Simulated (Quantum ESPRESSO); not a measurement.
**ZnS (F-43m): zone-centre phonons**

Which modes does ZnS (F-43m) have at the zone centre?

Main program and level: Quantum ESPRESSO 7.5; DFT LDA, scalar-relativistic, plane waves, PseudoDojo norm-conserving pseudopotentials.

The database entry behind the starting cell differs from later determinations by our own check (about 0.1 % short), so it need not match the best structure at ambient conditions.

### Step 1. The starting structure

The structure is cubic, space group F-43m (No. 216). Conventional cell: a = 5.404 Å, b = 5.404 Å, c = 5.404 Å, α = 90.00°, β = 90.00°, γ = 90.00°. Zn has 4 S at 2.34 Å nearest. Nearest to S lie 4 Zn at 2.34 Å. Farther neighbours and most contacts between anions are not listed.

### Step 2. A first look

A cheap run with smearing and empty bands tells whether the crystal has a gap, which decides between fixed occupations and smearing later on.

The input, probe.in:

```
&CONTROL
  calculation = 'scf'
  prefix      = 'x'
  outdir      = './tmp'
  pseudo_dir  = './pseudo'
  tprnfor     = .true.
  tstress     = .true.
  verbosity   = 'high'
/
&SYSTEM
  ibrav       = 2
  celldm(1)   = 10.21207998
  nat         = 2
  ntyp        = 2
  ecutwfc     = 92.0
  occupations = 'smearing'
  smearing    = 'gaussian'
  degauss     = 0.01
/
&ELECTRONS
  conv_thr         = 1.0d-07
  mixing_beta      = 0.7
  electron_maxstep = 100
/
ATOMIC_SPECIES
 Zn     65.3800  Zn.upf
 S      32.0600  S.upf
ATOMIC_POSITIONS crystal
 Zn     0.250000000   0.250000000   0.250000000
 S      0.000000000   0.000000000   0.000000000
K_POINTS automatic
 6 6 6 0 0 0
```

The run is started by

```bash
OMP_NUM_THREADS=1 mpirun -n 4 pw.x -nk 4 -in probe.in > probe.out
```

Output:

```text
[banners, grids, parts of the stress and lines that vanish by symmetry left out]
Program PWSCF v.7.5
     bravais-lattice index     =            2
     lattice parameter (alat)  =      10.2121  a.u.
[...]
kinetic-energy cutoff     =      92.0000  Ry
     charge density cutoff     =     368.0000  Ry
     scf convergence threshold =      1.0E-07
[...]
Exchange-correlation= SLA  PW   NOGX NOGC
                           (   1   4   0   0   0   0   0)
[...]
24 Sym. Ops. (no inversion) found
[...]
(     0          1          0      )
                  (     0          0          1      )
[...]
(  0.0000000  1.0000000  0.0000000 )
                  (  0.0000000  0.0000000  1.0000000 )
[...]
(     1          0         -1      )
                  (     0          0         -1      )
[...]
(  0.0000000  1.0000000  0.0000000 )
[...]
(    -1          0          1      )
                  (    -1          0          0      )
[...]
(  0.0000000  0.0000000  1.0000000 )
                  (  0.0000000 -1.0000000  0.0000000 )
[...]
number of k points=    16  Gaussian smearing, width (Ry)=  0.0100
[...]
End of self-consistent calculation
[...]
the Fermi energy is     8.2189 ev
!    total energy              =    -440.07798021 Ry
[...]
convergence has been achieved in   7 iterations
[...]
atom    1 type  1   force =     0.00000000    0.00000000   -0.00000000
     atom    2 type  2   force =     0.00000000    0.00000000    0.00000000
[...]
Total force =     0.000000     Total SCF correction =     0.000000
[...]
total   stress  (Ry/bohr**3)                   (kbar)     P=      -43.88
[...]
XML data file, charge density, pseudopotentials, collected wavefunctions

   JOB DONE.
```

Elapsed: 5 s, on 4 MPI ranks of Arm Neoverse V1, shared host.

This step gave:

```yaml
volume_per_atom: 19.73 Å³
pressure: -4.388 GPa
gap_on_the_k_mesh: 1.857 eV
```

A gap of 1.9 eV opens on this mesh, so the crystal is taken as an insulator; the start stands at -4.4 GPa.

### Step 3. Relaxation

The relaxation runs at a cutoff a fifth above that of the response, since stress converges more slowly with the basis than frequencies do. Forces and stress are brought to rest with tight thresholds.

The input, relax.in:

```
&CONTROL
  calculation   = 'vc-relax'
  prefix        = 'x'
  outdir        = './tmp'
  pseudo_dir    = './pseudo'
  tprnfor       = .true.
  tstress       = .true.
  forc_conv_thr = 2.0d-05
  etot_conv_thr = 1.0d-07
  nstep         = 40
/
&SYSTEM
  ibrav       = 2
  celldm(1)   = 10.21207998
  nat         = 2
  ntyp        = 2
  ecutwfc     = 110
  occupations = 'fixed'
  nbnd        = 15
/
&ELECTRONS
  conv_thr         = 1.0d-11
  mixing_beta      = 0.7
  electron_maxstep = 100
/
&IONS
/
&CELL
  press_conv_thr = 0.2
/
ATOMIC_SPECIES
 Zn     65.3800  Zn.upf
 S      32.0600  S.upf
ATOMIC_POSITIONS crystal
 Zn     0.250000000   0.250000000   0.250000000
 S      0.000000000   0.000000000   0.000000000
K_POINTS automatic
 10 10 10 0 0 0
```

The run is started by

```bash
OMP_NUM_THREADS=1 mpirun -n 4 pw.x -nk 4 -in relax.in > relax.out
```

Output:

```text
[banners, grids, parts of the stress and lines that vanish by symmetry left out]
[banner, memory and clock lines left out]
Program PWSCF v.7.5

[...]
kinetic-energy cutoff     =     110.0000  Ry
     charge density cutoff     =     440.0000  Ry
     scf convergence threshold =      1.0E-11
[...]
energy convergence thresh.=      1.0E-07
     force convergence thresh. =      2.0E-05
     press convergence thresh. =      2.0E-01
     Exchange-correlation= SLA  PW   NOGX NOGC
                           (   1   4   0   0   0   0   0)
[...]
24 Sym. Ops. (no inversion) found
[...]
number of k points=    47
[...]
End of self-consistent calculation
[...]
highest occupied, lowest unoccupied level (ev):     7.0309    8.8893
!    total energy              =    -440.07827076 Ry
[...]
convergence has been achieved in  10 iterations
[...]
atom    1 type  1   force =     0.00000000   -0.00000000    0.00000000
     atom    2 type  2   force =     0.00000000    0.00000000    0.00000000
     Total force =     0.000000     Total SCF correction =     0.000000
[...]
total   stress  (Ry/bohr**3)                   (kbar)     P=      -44.49
[...]
number of bfgs steps    =   0
[...]
CELL_PARAMETERS (alat= 10.21207998)
[...]
ATOMIC_POSITIONS (crystal)
Zn               0.2500000000        0.2500000000        0.2500000000
S                0.0000000000        0.0000000000       -0.0000000000
[...]
New effective cutoffs (rho, wfc):  445.84  111.68
[...]
End of self-consistent calculation
[...]
highest occupied, lowest unoccupied level (ev):     7.3657    9.3240
!    total energy              =    -440.07977388 Ry
[...]
convergence has been achieved in   8 iterations
[...]
atom    1 type  1   force =     0.00000000    0.00000000    0.00000000
     atom    2 type  2   force =    -0.00000000   -0.00000000   -0.00000000
     Total force =     0.000000     Total SCF correction =     0.000000
[...]
total   stress  (Ry/bohr**3)                   (kbar)     P=      -28.95
[...]
number of bfgs steps    =   1
[...]
CELL_PARAMETERS (alat= 10.21207998)
[...]
ATOMIC_POSITIONS (crystal)
Zn               0.2500000000        0.2500000000        0.2500000000
S               -0.0000000000       -0.0000000000        0.0000000000
[...]
New effective cutoffs (rho, wfc):  456.21  114.27
[...]
End of self-consistent calculation
[...]
highest occupied, lowest unoccupied level (ev):     7.8894   10.0015
!    total energy              =    -440.08073034 Ry
[...]
convergence has been achieved in   8 iterations
[...]
atom    1 type  1   force =     0.00000000    0.00000000   -0.00000000
     atom    2 type  2   force =    -0.00000000   -0.00000000   -0.00000000
     Total force =     0.000000     Total SCF correction =     0.000000
[...]
total   stress  (Ry/bohr**3)                   (kbar)     P=       -2.09
[...]
number of bfgs steps    =   2
[...]
CELL_PARAMETERS (alat= 10.21207998)
[...]
ATOMIC_POSITIONS (crystal)
[...]
New effective cutoffs (rho, wfc):  457.01  114.47
[...]
End of self-consistent calculation
[...]
highest occupied, lowest unoccupied level (ev):     7.9304   10.0543
!    total energy              =    -440.08073476 Ry
[...]
convergence has been achieved in   8 iterations
[...]
atom    1 type  1   force =    -0.00000000    0.00000000    0.00000000
     atom    2 type  2   force =     0.00000000   -0.00000000   -0.00000000
     Total force =     0.000000     Total SCF correction =     0.000000
[...]
total   stress  (Ry/bohr**3)                   (kbar)     P=        0.14
[...]
number of bfgs steps    =   3
[...]
CELL_PARAMETERS (alat= 10.21207998)
[...]
ATOMIC_POSITIONS (crystal)
[...]
New effective cutoffs (rho, wfc):  456.96  114.46
[...]
End of self-consistent calculation
[...]
highest occupied, lowest unoccupied level (ev):     7.9278   10.0510
!    total energy              =    -440.08073478 Ry
[...]
convergence has been achieved in   5 iterations
[...]
atom    1 type  1   force =    -0.00000000    0.00000000   -0.00000000
     atom    2 type  2   force =     0.00000000    0.00000000   -0.00000000
     Total force =     0.000000     Total SCF correction =     0.000000
[...]
total   stress  (Ry/bohr**3)                   (kbar)     P=       -0.00
[...]
bfgs converged in   5 scf cycles and   4 bfgs steps
[...]
End of BFGS Geometry Optimization
     Final enthalpy           =    -440.0807347763 Ry
     File ./tmp/x.bfgs deleted, as requested
[...]
CELL_PARAMETERS (alat= 10.21207998)
[...]
ATOMIC_POSITIONS (crystal)
Zn               0.2500000000        0.2500000000        0.2500000000
S               -0.0000000000       -0.0000000000        0.0000000000
[...]
Final scf calculation at the relaxed structure.
[...]
kinetic-energy cutoff     =     110.0000  Ry
     charge density cutoff     =     440.0000  Ry
     scf convergence threshold =      1.0E-13
[...]
press convergence thresh. =      2.0E-01
     Exchange-correlation= SLA  PW   NOGX NOGC
                           (   1   4   0   0   0   0   0)
[...]
24 Sym. Ops. (no inversion) found
[...]
number of k points=    47
[...]
c_bands:  1 eigenvalues not converged
[...]
End of self-consistent calculation
[...]
highest occupied, lowest unoccupied level (ev):     7.9278   10.0510
!    total energy              =    -440.08073115 Ry
[...]
convergence has been achieved in  12 iterations
[...]
atom    1 type  1   force =    -0.00000000   -0.00000000   -0.00000000
     atom    2 type  2   force =     0.00000000   -0.00000000   -0.00000000
     Total force =     0.000000     Total SCF correction =     0.000000
[...]
total   stress  (Ry/bohr**3)                   (kbar)     P=       -0.00
[...]
XML data file, charge density, pseudopotentials, collected wavefunctions
```

Run time: 1.7 min. Hardware: 4 MPI ranks; 6.8 min of CPU time.

The steps of the relaxation:

```csv
step,energy less that of the first step (eV),largest force (eV/Å),pressure (GPa),volume (Å³)
1,0.0000,0.0000,-4.45,39.45
2,-0.0205,0.0000,-2.90,38.57
3,-0.0335,0.0000,-0.21,37.26
4,-0.0335,0.0000,0.01,37.16
5,-0.0335,0.0000,0.00,37.17
6,-0.0335,0.0000,0.00,37.17
```

```csv
"conventional cell, symmetrised",before,after,change
a (Å),5.404,5.297,-2.0 %
b (Å),5.404,5.297,-2.0 %
c (Å),5.404,5.297,-2.0 %
volume (Å³/atom),19.73,18.58,-5.8 %
```

Final coordinates:

```xyz
2
Lattice="-2.6487 0.0000 2.6487 0.0000 2.6487 2.6487 -2.6487 2.6487 0.0000" Properties=species:S:1:pos:R:3 pbc="T T T"
Zn   -1.3244    1.3244    1.3244
S     0.0000    0.0000    0.0000
```

The last row of the table of steps is pw.x's closing run on a basis chosen anew for the final cell, so its energy can jump.

Numbers from this step:

| Quantity | Value |
| --- | --- |
| volume per atom | 18.58 Å³ |
| pressure | 0 GPa |
| gap on the k-mesh | 2.123 eV |

The volume changes by -5.8 % from the cell with which this run began.

### Step 4. Self-consistent run for the response

The response is built on this ground state, so it is converged far tighter than an energy would need. With a gap, occupations are fixed, which also allows the response to an electric field.

The input, scf.in:

```
&CONTROL
  calculation = 'scf'
  prefix      = 'x'
  outdir      = './tmp'
  pseudo_dir  = './pseudo'
  tprnfor     = .true.
  tstress     = .true.
/
&SYSTEM
  ibrav       = 2
  celldm(1)   = 10.01078902
  nat         = 2
  ntyp        = 2
  ecutwfc     = 92.0
  occupations = 'fixed'
  nbnd        = 15
/
&ELECTRONS
  conv_thr         = 1.0d-12
  mixing_beta      = 0.7
  electron_maxstep = 100
/
ATOMIC_SPECIES
 Zn     65.3800  Zn.upf
 S      32.0600  S.upf
ATOMIC_POSITIONS crystal
 Zn     0.250000000   0.250000000   0.250000000
 S      0.000000000   0.000000000   0.000000000
K_POINTS automatic
 12 12 12 0 0 0
```

The run is started by

```bash
OMP_NUM_THREADS=1 mpirun -n 4 pw.x -nk 4 -in scf.in > scf.out
```

Output:

```text
[banners, grids, parts of the stress and lines that vanish by symmetry left out]
[banner, memory and clock lines left out]
Program PWSCF v.7.5

[...]
kinetic-energy cutoff     =      92.0000  Ry
     charge density cutoff     =     368.0000  Ry
     scf convergence threshold =      1.0E-12
[...]
Exchange-correlation= SLA  PW   NOGX NOGC
                           (   1   4   0   0   0   0   0)
[...]
24 Sym. Ops. (no inversion) found
[...]
number of k points=    72
[...]
End of self-consistent calculation
[...]
highest occupied, lowest unoccupied level (ev):     7.9278   10.0510
!    total energy              =    -440.08072244 Ry
[...]
convergence has been achieved in  10 iterations
[...]
atom    1 type  1   force =     0.00000000    0.00000000   -0.00000000
     atom    2 type  2   force =     0.00000000    0.00000000   -0.00000000
     Total force =     0.000000     Total SCF correction =     0.000000
[...]
total   stress  (Ry/bohr**3)                   (kbar)     P=       -0.01
[...]
XML data file, charge density, pseudopotentials, collected wavefunctions
```

Elapsed: 22 s, on 4 MPI ranks; 88 s of CPU time.

Numbers from this step:

* pressure: -0.001 GPa

The cell stands at -0.001 GPa, close enough for phonons.

(Part 1 of 3 ends here.)

[Host names and launcher messages were left out of these logs when they were recorded.]

[Logs are printed without paths, hosts, clocks, repeated set-up lines and the standing remarks that a program may print on its own settings, such as how far it seeks lower states.]

[Hosts, paths, dates, database ids (printed as entryN), source tags and the programs' standing remarks are cut or masked in the printed files.]
